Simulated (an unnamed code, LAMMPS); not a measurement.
# Molecular dynamics of Li+ PF6- in diethyl carbonate and 1,3-dioxolane at 300 K (100 atoms)

Wanted: a short trajectory of Li+ PF6- in diethyl carbonate and 1,3-dioxolane at 300 K (100 atoms) with its pair distributions.

Main program and level: unnamed code; Kohn-Sham DFT, PBE+D4, PAW (set soft_2), plane waves.

## 1. Starting point

The cell holds 100 atoms: 21 C, 13 O, 42 H, 3 P, 18 F and 3 Li. Its edges and angles: a = 10.579 Å, b = 10.579 Å, c = 10.579 Å, α = 90.0°, β = 90.0°, γ = 90.0°. 3 diethyl carbonate, 2 1,3-dioxolane, 3 Li+, 3 PF6- placed at random, at 1.34 g/cm³; overlaps pushed apart, then 10 ps at 550 K with stiff harmonic cages for PF6 and BF4 with UFF radii; Joung-Cheatham ions (J. Phys. Chem. B 112, 9020 (2008)); MMFF94 bonds, angles, torsions, charges and radii (Halgren, J. Comput. Chem. 17, 490 (1996)) in harmonic and 12-6 forms; charges of ions scaled by 0.8. Snapshot after 30 ps at 300 K and fixed volume.

Before any run, some limits are plain. The network of contacts between molecules at the start is that of the classical potential that made the cell, and needn't be the one that DFT or experiment would give. The density was typed from a rule of thumb and may lie off the real one at this temperature. Sampling is at Γ alone, for a cell whose shortest periodic width is 11 Å.

## 2. The classical run that made the cell

A classical potential makes the cell.

This step: classical MD, stiff harmonic cages for PF6 and BF4 with UFF radii; Joung-Cheatham ions (J. Phys. Chem. B 112, 9020 (2008)); MMFF94 bonds, angles, torsions, charges and radii (Halgren, J. Comput. Chem. 17, 490 (1996)) in harmonic and 12-6 forms; charges of ions scaled by 0.8 (LAMMPS 22 Jul 2025 - Update 4).

The input, in.lmp:

```
# Li+ PF6- in diethyl carbonate and 1,3-dioxolane
units real
atom_style full
boundary p p p
bond_style harmonic
angle_style harmonic
dihedral_style opls
improper_style harmonic
special_bonds lj 0 0 0.5 coul 0 0 0.75
read_data data.lmp
neigh_modify delay 0 every 1 check yes one 4000
comm_modify cutoff 12.0
timestep 0.5
thermo_style custom step time temp pe press density
thermo_modify norm yes
# push overlapping molecules apart
pair_style soft 2.6
pair_coeff * * 0.0
variable a equal ramp(1,60)
fix ad all adapt 1 pair soft a * * v_a
velocity all create 550 164568 mom yes dist gaussian
fix lim all nve/limit 0.03
fix lan all langevin 550 550 50 164569 zero yes
thermo 1000
run 3000 post no
unfix ad
pair_style lj/cut/coul/long 9.0
pair_modify mix arithmetic tail yes
pair_coeff 1 1 0.0678 3.3680   # C
pair_coeff 2 2 0.0763 3.0430   # O
pair_coeff 3 3 0.0678 3.4070   # C
pair_coeff 4 4 0.0763 2.9870   # O
pair_coeff 5 5 0.0216 2.5400   # H
pair_coeff 6 6 0.3050 3.6946   # P
# [... 20 lines left out ...]
compute msd all msd com yes
thermo 7500
fix md all nvt temp 300 300 100
run 30000 post no
print "== T300: mean square displacement over the hold $(c_msd[4]:%.2f) A^2"
unfix md
uncompute msd
write_dump all custom T300.dump id type xs ys zs modify sort id
```

On the command line:

```console
$ lmp -in in.lmp -log none -nocite
```

Numbers of over 12 decimals in the logs are rounded to 6 here.

Output:

```text
LAMMPS (22 Jul 2025 - Update 4)
Reading data file ...
  orthogonal box = (0 0 0) to (10.57902 10.57902 10.57902)
  100 atoms
  orthogonal box = (0 0 0) to (10.57902 10.57902 10.57902)
  127 bonds
  127 angles
  126 dihedrals
  3 impropers
WARNING: Bond/angle/dihedral extent > half of periodic box length
   Step          Time           Temp          PotEng         Press         Density
         0   0              550            0.21754865     2472.2025      1.3439995
      1000   500            516.95571      1.6970466      9925.3026      1.3439995
      2000   1000           488.68618      1.6508149      12232.404      1.3439995
      3000   1500           551.23169      1.4827179      17902.966      1.3439995
WARNING: Bond/angle/dihedral extent > half of periodic box length
PPPM initialization ...
  G vector (1/distance) = 0.29189551
  grid = 6 6 6
  estimated relative force accuracy = 3.8970413e-05
WARNING: Bond/angle/dihedral extent > half of periodic box length
   Step          Time           Temp          PotEng         Press         Density
      3000   1500           551.23169     -1.6469853     -295.97054      1.3439995
[... 17 lines left out ...]
WARNING: Bond/angle/dihedral extent > half of periodic box length
   Step          Time           Temp          PotEng         Press         Density
      2000   1000           460.38598     -3.5987794      7630.0582      1.3439995
[... 5 lines left out ...]
WARNING: Bond/angle/dihedral extent > half of periodic box length
WARNING: Bond/angle/dihedral extent > half of periodic box length
   Step          Time           Temp          PotEng         Press         Density
[... 4 lines left out ...]
WARNING: Bond/angle/dihedral extent > half of periodic box length
WARNING: Bond/angle/dihedral extent > half of periodic box length
   Step          Time           Temp          PotEng         Press         Density
[... 2 lines left out ...]
     30000   29000          307.64164     -4.3904206      8.3340065      1.3439995
     37500   36500          307.01721     -4.3337284      3776.2522      1.3439995
     45000   44000          312.53978     -4.0335842     -17512.807      1.3439995
     47000   46000          296.7114      -4.2058411     -15956.783      1.3439995
WARNING: Bond/angle/dihedral extent > half of periodic box length
== T300: mean square displacement over the hold 5.94 A^2
```

The input also reads data.lmp (atoms, bonds and types; not printed here).

## 3. Single point at the start

A single point comes first, to see the forces before anything moves.

The input, input.yaml:

```yaml
crystal:
  lattice:
    - [10.57902, 0.0, 0.0]
    - [0.0, 10.57902, 0.0]
    - [0.0, 0.0, 10.57902]
  atoms:
    - { symbol: C, position: [0.17538, 0.04188, 0.41012] }
    - { symbol: C, position: [0.16737, 0.92672, 0.4889] }
    - { symbol: O, position: [0.28872, 0.8725, 0.50984] }
    - { symbol: C, position: [0.32213, 0.78356, 0.42506] }
    - { symbol: O, position: [0.2473, 0.7396, 0.34829] }
    - { symbol: O, position: [0.44827, 0.75872, 0.43567] }
    - { symbol: C, position: [0.49439, 0.67911, 0.33707] }
    - { symbol: C, position: [0.62452, 0.7344, 0.30679] }
    - { symbol: H, position: [0.25691, 0.10366, 0.42619] }
    - { symbol: H, position: [0.09102, 0.09556, 0.42483] }
    - { symbol: H, position: [0.17694, 0.0245, 0.30443] }
    - { symbol: H, position: [0.13147, 0.96048, 0.57882] }
    - { symbol: H, position: [0.09763, 0.85988, 0.45954] }
    - { symbol: H, position: [0.50824, 0.58564, 0.37784] }
    - { symbol: H, position: [0.43373, 0.67168, 0.25755] }
    - { symbol: H, position: [0.70051, 0.70383, 0.37926] }
    - { symbol: H, position: [0.61802, 0.84352, 0.30627] }
    - { symbol: H, position: [0.65772, 0.70128, 0.21628] }
    - { symbol: C, position: [0.27302, 0.42874, 0.18553] }
    - { symbol: C, position: [0.14778, 0.42879, 0.11512] }
    - { symbol: O, position: [0.06593, 0.51779, 0.17533] }
    - { symbol: C, position: [0.07599, 0.63387, 0.13286] }
    - { symbol: O, position: [0.14901, 0.6691, 0.0482] }
    - { symbol: O, position: [0.00518, 0.70971, 0.20371] }
    - { symbol: C, position: [0.01083, 0.83887, 0.15627] }
    - { symbol: C, position: [0.89374, 0.91824, 0.18811] }
    - { symbol: H, position: [0.26605, 0.40456, 0.28359] }
    - { symbol: H, position: [0.32734, 0.51459, 0.18941] }
    - { symbol: H, position: [0.336, 0.36076, 0.13766] }
    - { symbol: H, position: [0.15692, 0.43749, 0.01232] }
    - { symbol: H, position: [0.10914, 0.33338, 0.1325] }
    - { symbol: H, position: [0.09149, 0.89027, 0.19329] }
    - { symbol: H, position: [0.99773, 0.83699, 0.04946] }
    - { symbol: H, position: [0.9182, 0.01341, 0.16118] }
    - { symbol: H, position: [0.87105, 0.90615, 0.2906] }
    - { symbol: H, position: [0.81622, 0.88209, 0.13678] }
    - { symbol: C, position: [0.24641, 0.41484, 0.59185] }
    - { symbol: C, position: [0.25974, 0.52944, 0.67643] }
    - { symbol: O, position: [0.38396, 0.58199, 0.65591] }
    - { symbol: C, position: [0.41381, 0.68832, 0.73014] }
    - { symbol: O, position: [0.35782, 0.7245, 0.82712] }
    - { symbol: O, position: [0.51566, 0.74359, 0.67816] }
    - { symbol: C, position: [0.55472, 0.86301, 0.73469] }
    - { symbol: C, position: [0.66596, 0.91948, 0.66715] }
    - { symbol: H, position: [0.28485, 0.43012, 0.50481] }
    - { symbol: H, position: [0.15368, 0.38182, 0.5863] }
    - { symbol: H, position: [0.29865, 0.34102, 0.63192] }
    - { symbol: H, position: [0.18113, 0.59421, 0.64968] }
    - { symbol: H, position: [0.24511, 0.50933, 0.77976] }
    - { symbol: H, position: [0.47255, 0.92638, 0.73238] }
    - { symbol: H, position: [0.58328, 0.83608, 0.82863] }
    - { symbol: H, position: [0.69888, 0.99725, 0.71386] }
    - { symbol: H, position: [0.62263, 0.94264, 0.57696] }
    - { symbol: H, position: [0.73106, 0.84382, 0.64548] }
    - { symbol: C, position: [0.9217, 0.54953, 0.81383] }
    - { symbol: C, position: [0.92564, 0.69714, 0.7867] }
    - { symbol: O, position: [0.93778, 0.69902, 0.65268] }
    - { symbol: C, position: [0.87702, 0.5878, 0.60502] }
    - { symbol: O, position: [0.86754, 0.49682, 0.7028] }
    - { symbol: H, position: [0.86382, 0.51769, 0.90242] }
    - { symbol: H, position: [0.01875, 0.51646, 0.82278] }
    - { symbol: H, position: [0.00847, 0.73938, 0.83429] }
    - { symbol: H, position: [0.83574, 0.74859, 0.81062] }
    - { symbol: H, position: [0.78024, 0.61956, 0.57133] }
    - { symbol: H, position: [0.93214, 0.54995, 0.52535] }
    - { symbol: C, position: [0.53366, 0.30128, 0.79258] }
    - { symbol: C, position: [0.47731, 0.32721, 0.91789] }
    - { symbol: O, position: [0.57061, 0.29484, 0.01712] }
    - { symbol: C, position: [0.68539, 0.27541, 0.94925] }
    - { symbol: O, position: [0.6702, 0.32247, 0.82131] }
    - { symbol: H, position: [0.50427, 0.35507, 0.70959] }
    - { symbol: H, position: [0.51718, 0.19629, 0.77841] }
    - { symbol: H, position: [0.3898, 0.27645, 0.93864] }
    - { symbol: H, position: [0.45251, 0.42633, 0.92888] }
    - { symbol: H, position: [0.76226, 0.32028, 0.99364] }
    - { symbol: H, position: [0.69018, 0.16881, 0.94349] }
    - { symbol: P, position: [0.03372, 0.13847, 0.83315] }
    - { symbol: F, position: [0.93252, 0.15206, 0.95197] }
    [... 16 atom lines left out ...]
    - { symbol: F, position: [0.45165, 0.99726, 0.93609] }
    - { symbol: F, position: [0.46888, 0.83182, 0.05371] }
    - { symbol: F, position: [0.58776, 0.02685, 0.10423] }
    - { symbol: Li, position: [0.81249, 0.32275, 0.66745] }
    - { symbol: Li, position: [0.56965, 0.20902, 0.17964] }
    - { symbol: Li, position: [0.2815, 0.78464, 0.98148] }
kpoints:
  mp_grid: { grid: [1, 1, 1] }
hamiltonian:
  xc: pbe
  dispersion: d4
scf:
  occupations: { method: gaussian, width: 0.025 }
output:
  forces: true
```

On the command line:

```console
$ dft run input.yaml --threads 4 --pin off --max-ram 8192MiB --backend cpu --events-out ev --progress --plain --runs-dir out
```

Output:

```text
Engine: dft, aarch64-unknown-linux-gnu
Pseudopotentials: kind: paw
Pseudopotential: C, paw, valence charge 4, recommended cutoff 420 eV (normal), C.paw
Pseudopotential: O, paw, valence charge 6, recommended cutoff 420 eV (normal), O.paw
Pseudopotential: H, paw, valence charge 1, recommended cutoff 420 eV (normal), H.paw
Pseudopotential: P, paw, valence charge 5, recommended cutoff 420 eV (normal), P.paw
Pseudopotential: F, paw, valence charge 7, recommended cutoff 420 eV (normal), F.paw
Pseudopotential: Li, paw, valence charge 3, recommended cutoff 420 eV (normal), Li.paw
Functional definition: PBE
  parameter kappa = 0.804
  parameter beta = 0.066725
  exchange = pbe_x(kappa = kappa, mu = beta*pi^2/3)
  correlation = pbe_c(beta = beta)
Crystal: 100 atoms, lattice volume = 1183.958 Å³
Basis set: ecut = 420 eV, 23031 PW (Γ), exchange–correlation on 144×144×144 points (8 copies of the dense FFT grid, shifted against one another)
Bands: 277, of which v1, the nominal top of the filled ones, is band 177 counted from 1 (176 counted from 0)
Symmetry: 1 space group operations
Space group: P1 (ITA 1), of the structure as read, at distance tolerance 1.1e-4 Å
k-points: 1
Non-local potential: C, projectors of the file, l = 0: 2, l = 1: 2, l = 2: 1
Non-local potential: O, projectors of the file, l = 0: 2, l = 1: 2, l = 2: 1
Non-local potential: H, projectors of the file, l = 0: 2, l = 1: 1
Non-local potential: P, projectors of the file, l = 0: 2, l = 1: 2, l = 2: 2
Non-local potential: F, projectors of the file, l = 0: 2, l = 1: 2, l = 2: 1
Non-local potential: Li, projectors of the file, l = 0: 3, l = 1: 2, l = 2: 1
PAW form: soft (Blöchl's): semilocal exchange-correlation on the pseudo side does not see the compensation charge
PAW one-centre angular grid: C, 110 points (default); XC on 64 Gauss nodes
PAW one-centre angular grid: O, 110 points (default); XC on 64 Gauss nodes
PAW one-centre angular grid: H, 110 points (default); XC on 64 Gauss nodes
PAW one-centre angular grid: P, 110 points (default); XC on 64 Gauss nodes
PAW one-centre angular grid: F, 110 points (default); XC on 64 Gauss nodes
PAW one-centre angular grid: Li, 110 points (default); XC on 64 Gauss nodes
Initial density: superposition of atomic densities (neutral atoms: chi_scale 0, normalization atom), corrected by the library's trained network
Initial wavefunctions: pseudopotential atomic-orbital guess
Functional: x = pbe(κ = 0.804, μ = 0.219515), c = pbe(β = 0.066725)
SCF iter   1: F=—  HF=-30760.323660 eV  |F-HF|=—  |Δ(HF+E_count)|=         —  Δρ=5.25e-3  dr2=4.46e-1  ethr=1.77e-3  ⟨swp⟩=6.0  Hψ=1288  notcnv=0  defer=73
preconditioner: auto → Resta (q_TF=auto, 2.231 Å⁻¹)  ε∞=2.3  [insulator: Δε(μ)=5.231 eV  Ē_g=17.214 eV  σ=0.025 eV  W_gap=1.00  n_scr=250 (ndim 8)  ℏωp=20.0 eV  f_vac=0.317  D(μ)=0.00/eV (n_scr^D=0)  ε∞_Penn≈2.3]
SCF iter   2: F=—  HF=-30760.200037 eV  |F-HF|=—  |Δ(HF+E_count)|=   1.24e-1  Δρ=2.59e-3  dr2=1.07e-1  ethr=1.26e-4  ⟨swp⟩=3.0  Hψ=435  notcnv=0  defer=91
SCF iter   3: F=—  HF=-30760.176220 eV  |F-HF|=—  |Δ(HF+E_count)|=   2.38e-2  Δρ=1.33e-3  dr2=2.85e-2  ethr=3.03e-5  ⟨swp⟩=3.0  Hψ=355  notcnv=0  defer=19
automatic band count: iteration 3 solves 205 bands in place of 277: the levels show a gap, and the empty bands left out lie too high to hold charge; the band table lists the bands solved (type scf.n_extra_bands for more)
SCF iter   4: F=—  HF=-30760.168350 eV  |F-HF|=—  |Δ(HF+E_count)|=   7.87e-3  Δρ=5.33e-4  dr2=4.64e-3  ethr=8.05e-6  ⟨swp⟩=3.0  Hψ=414  notcnv=0  defer=22
SCF iter   5: F=—  HF=-30760.167144 eV  |F-HF|=—  |Δ(HF+E_count)|=   1.21e-3  Δρ=3.13e-4  dr2=1.13e-3  ethr=1.31e-6  ⟨swp⟩=3.0  Hψ=360  notcnv=0  defer=22
SCF iter   6: F=—  HF=-30760.166898 eV  |F-HF|=—  |Δ(HF+E_count)|=   2.47e-4  Δρ=1.20e-4  dr2=1.55e-4  ethr=3.18e-7  ⟨swp⟩=3.0  Hψ=359  notcnv=0  defer=22
SCF iter   7: F=—  HF=-30760.166908 eV  |F-HF|=—  |Δ(HF+E_count)|=   1.05e-5  Δρ=3.47e-5  dr2=1.50e-5  ethr=4.38e-8  ⟨swp⟩=3.0  Hψ=350  notcnv=0  defer=22
SCF iter   8: F=—  HF=-30760.167944 eV  |F-HF|=—  |Δ(HF+E_count)|=   1.04e-3  Δρ=1.48e-5  dr2=2.58e-6  ethr=4.24e-9  ⟨swp⟩=3.0  Hψ=403  notcnv=0  defer=22
SCF iter   9: F=—  HF=-30760.167944 eV  |F-HF|=—  |Δ(HF+E_count)|=   1.24e-8  Δρ=6.93e-6  dr2=5.10e-7  ethr=7.30e-10  ⟨swp⟩=2.0  Hψ=344  notcnv=0  defer=22
SCF iter  10: F=-30760.167944 eV  HF=-30760.167944 eV  |F-HF|=2.51e-8  |Δ(HF+E_count)|=   4.13e-8  Δρ=2.51e-6  dr2=6.72e-8  ethr=2.82e-11  ⟨swp⟩=4.0  Hψ=858  notcnv=0
SCF 1 converged in 10 iterations: F = -30760.167944 eV  dr2 = 6.72e-8
  greatest PAW one-centre occupation: 1.000 electrons in one spin orbital (limit 2), on the Li atom at site 99 (counted from 0), in its partial waves of l = 0
SCF converged after 10 iterations
Free energy (F): -30760.167944 eV
Harris-Foulkes:  -30760.167944 eV  (|F-HF|=2.51e-8)
Internal energy: -30760.167944 eV  (E = F + TS)
E sigma→0 (E₀):  -30760.167944 eV
Fermi energy:    1.476697 eV
--- Per-component energies (eV) ---
  E_band       = -3474.455419
  E_kinetic    = 8813.326023
  E_local      = -36891.085334  (includes V_loc(G=0)·N_el)
  E_nonlocal   = 2568.940857
  E_hartree    = 14474.748000
  E_xc         = -3997.563932
  E_vxc        = -5023.270454  (∫ρ·V_xc dr)
  E_paw        = -9548.712086  (= ΣΔE_a)
  E_vpaw       = -1891.879432  (= ΣTr[D̂ρ^β])
  E_aug_tail   = 0.011560  (compensation charges beyond the density's cutoff)
  E_ewald      = -6175.175486
  E_disp       = -4.657546  (pairwise vdW)
  E_smearing   = -0.000000  (= −TS)
  E_closure    = -0.000000  (closes the sum)
  Σ components = -30760.167944   (vs F -30760.167944, Δ=0.00e0)
--- Forces (eV/Å), atoms counted from 1 ---
  atom   1  C      0.30273835     0.31658799    -2.67975351
  atom   2  C     -0.26926162     0.88723645     1.11304132
  atom   3  O      0.93306881    -0.68031784     0.32571058
  atom   4  C     -0.28238902     0.23525410    -0.48220817
  atom   5  O      0.82377171    -0.27540561     0.22956974
  atom   6  O     -2.20266229     0.45012980    -0.16641546
  atom   7  C      2.37462281    -0.04664410     1.02767243
  atom   8  C      0.75031516     0.98535663     1.13035932
  atom   9  H      0.06585066    -0.13665958     0.47304317
  atom  10  H     -0.80256342     0.68846422     0.23210845
  atom  11  H      0.10527453    -0.09290470     0.90074325
  atom  12  H      0.36774571    -0.26285833     0.69254170
  atom  13  H     -0.32857296    -0.82155286    -0.69906312
  atom  14  H     -0.16267475    -0.46288292     0.05348325
[...]
atom  99  Li    -0.13946876    -0.15465907    -0.11555499
  atom 100  Li    -0.14053112    -0.23136422    -0.04249628
  max |Σ_I F_I| component: 1.66e-4 eV/Å
```

Elapsed: 11 s, on 4 threads of Arm Neoverse V2, shared host; peak memory 1.3 GiB; 31 s of CPU time.

The column dr2 measures how far the density is from self-consistency, as an energy; F and HF (Harris–Foulkes) agree once it is small.

Read from the output:

| Item | Value |
| --- | --- |
| free energy | -30760.1679 eV |
| free energy per atom | -307.6017 eV/atom |
| SCF cycles | 10 |
| r.m.s. force component | 0.9016 eV/Å |
| longest force | 4.514 eV/Å |
| Fermi energy | 1.477 eV |

The r.m.s. force component of 0.90 eV/Å sets the starting point.

Length of the force by element:

| element | coordination | atoms | mean length of the force (eV/Å) | spread | least | most |
| --- | --- | --- | --- | --- | --- | --- |
| C | all | 21 | 2.04 | 0.955 | 0.267 | 4.51 |
| F | all | 18 | 1.28 | 0.439 | 0.640 | 2.09 |
| H | all | 42 | 1.04 | 0.636 | 0.0891 | 3.10 |
| Li | all | 3 | 0.244 | 0.0226 | 0.220 | 0.274 |
| O | all | 13 | 1.20 | 0.601 | 0.333 | 2.25 |
| P | all | 3 | 2.36 | 0.814 | 1.52 | 3.46 |

(Continued in part 2 of 4.)

[Logs are printed without paths, hosts, clocks, repeated set-up lines and the standing remarks that a program may print on its own settings, such as how far it seeks lower states.]

[Hosts, paths, dates, database ids (printed as entryN), source tags and the programs' standing remarks are cut or masked in the printed files.]

[The MMFF94 radii named for the starting cell were scaled by 0.96; in molecules described by MMFF94, hydrogen bound to N, O or S took a small fixed 12-6 site in their place.]
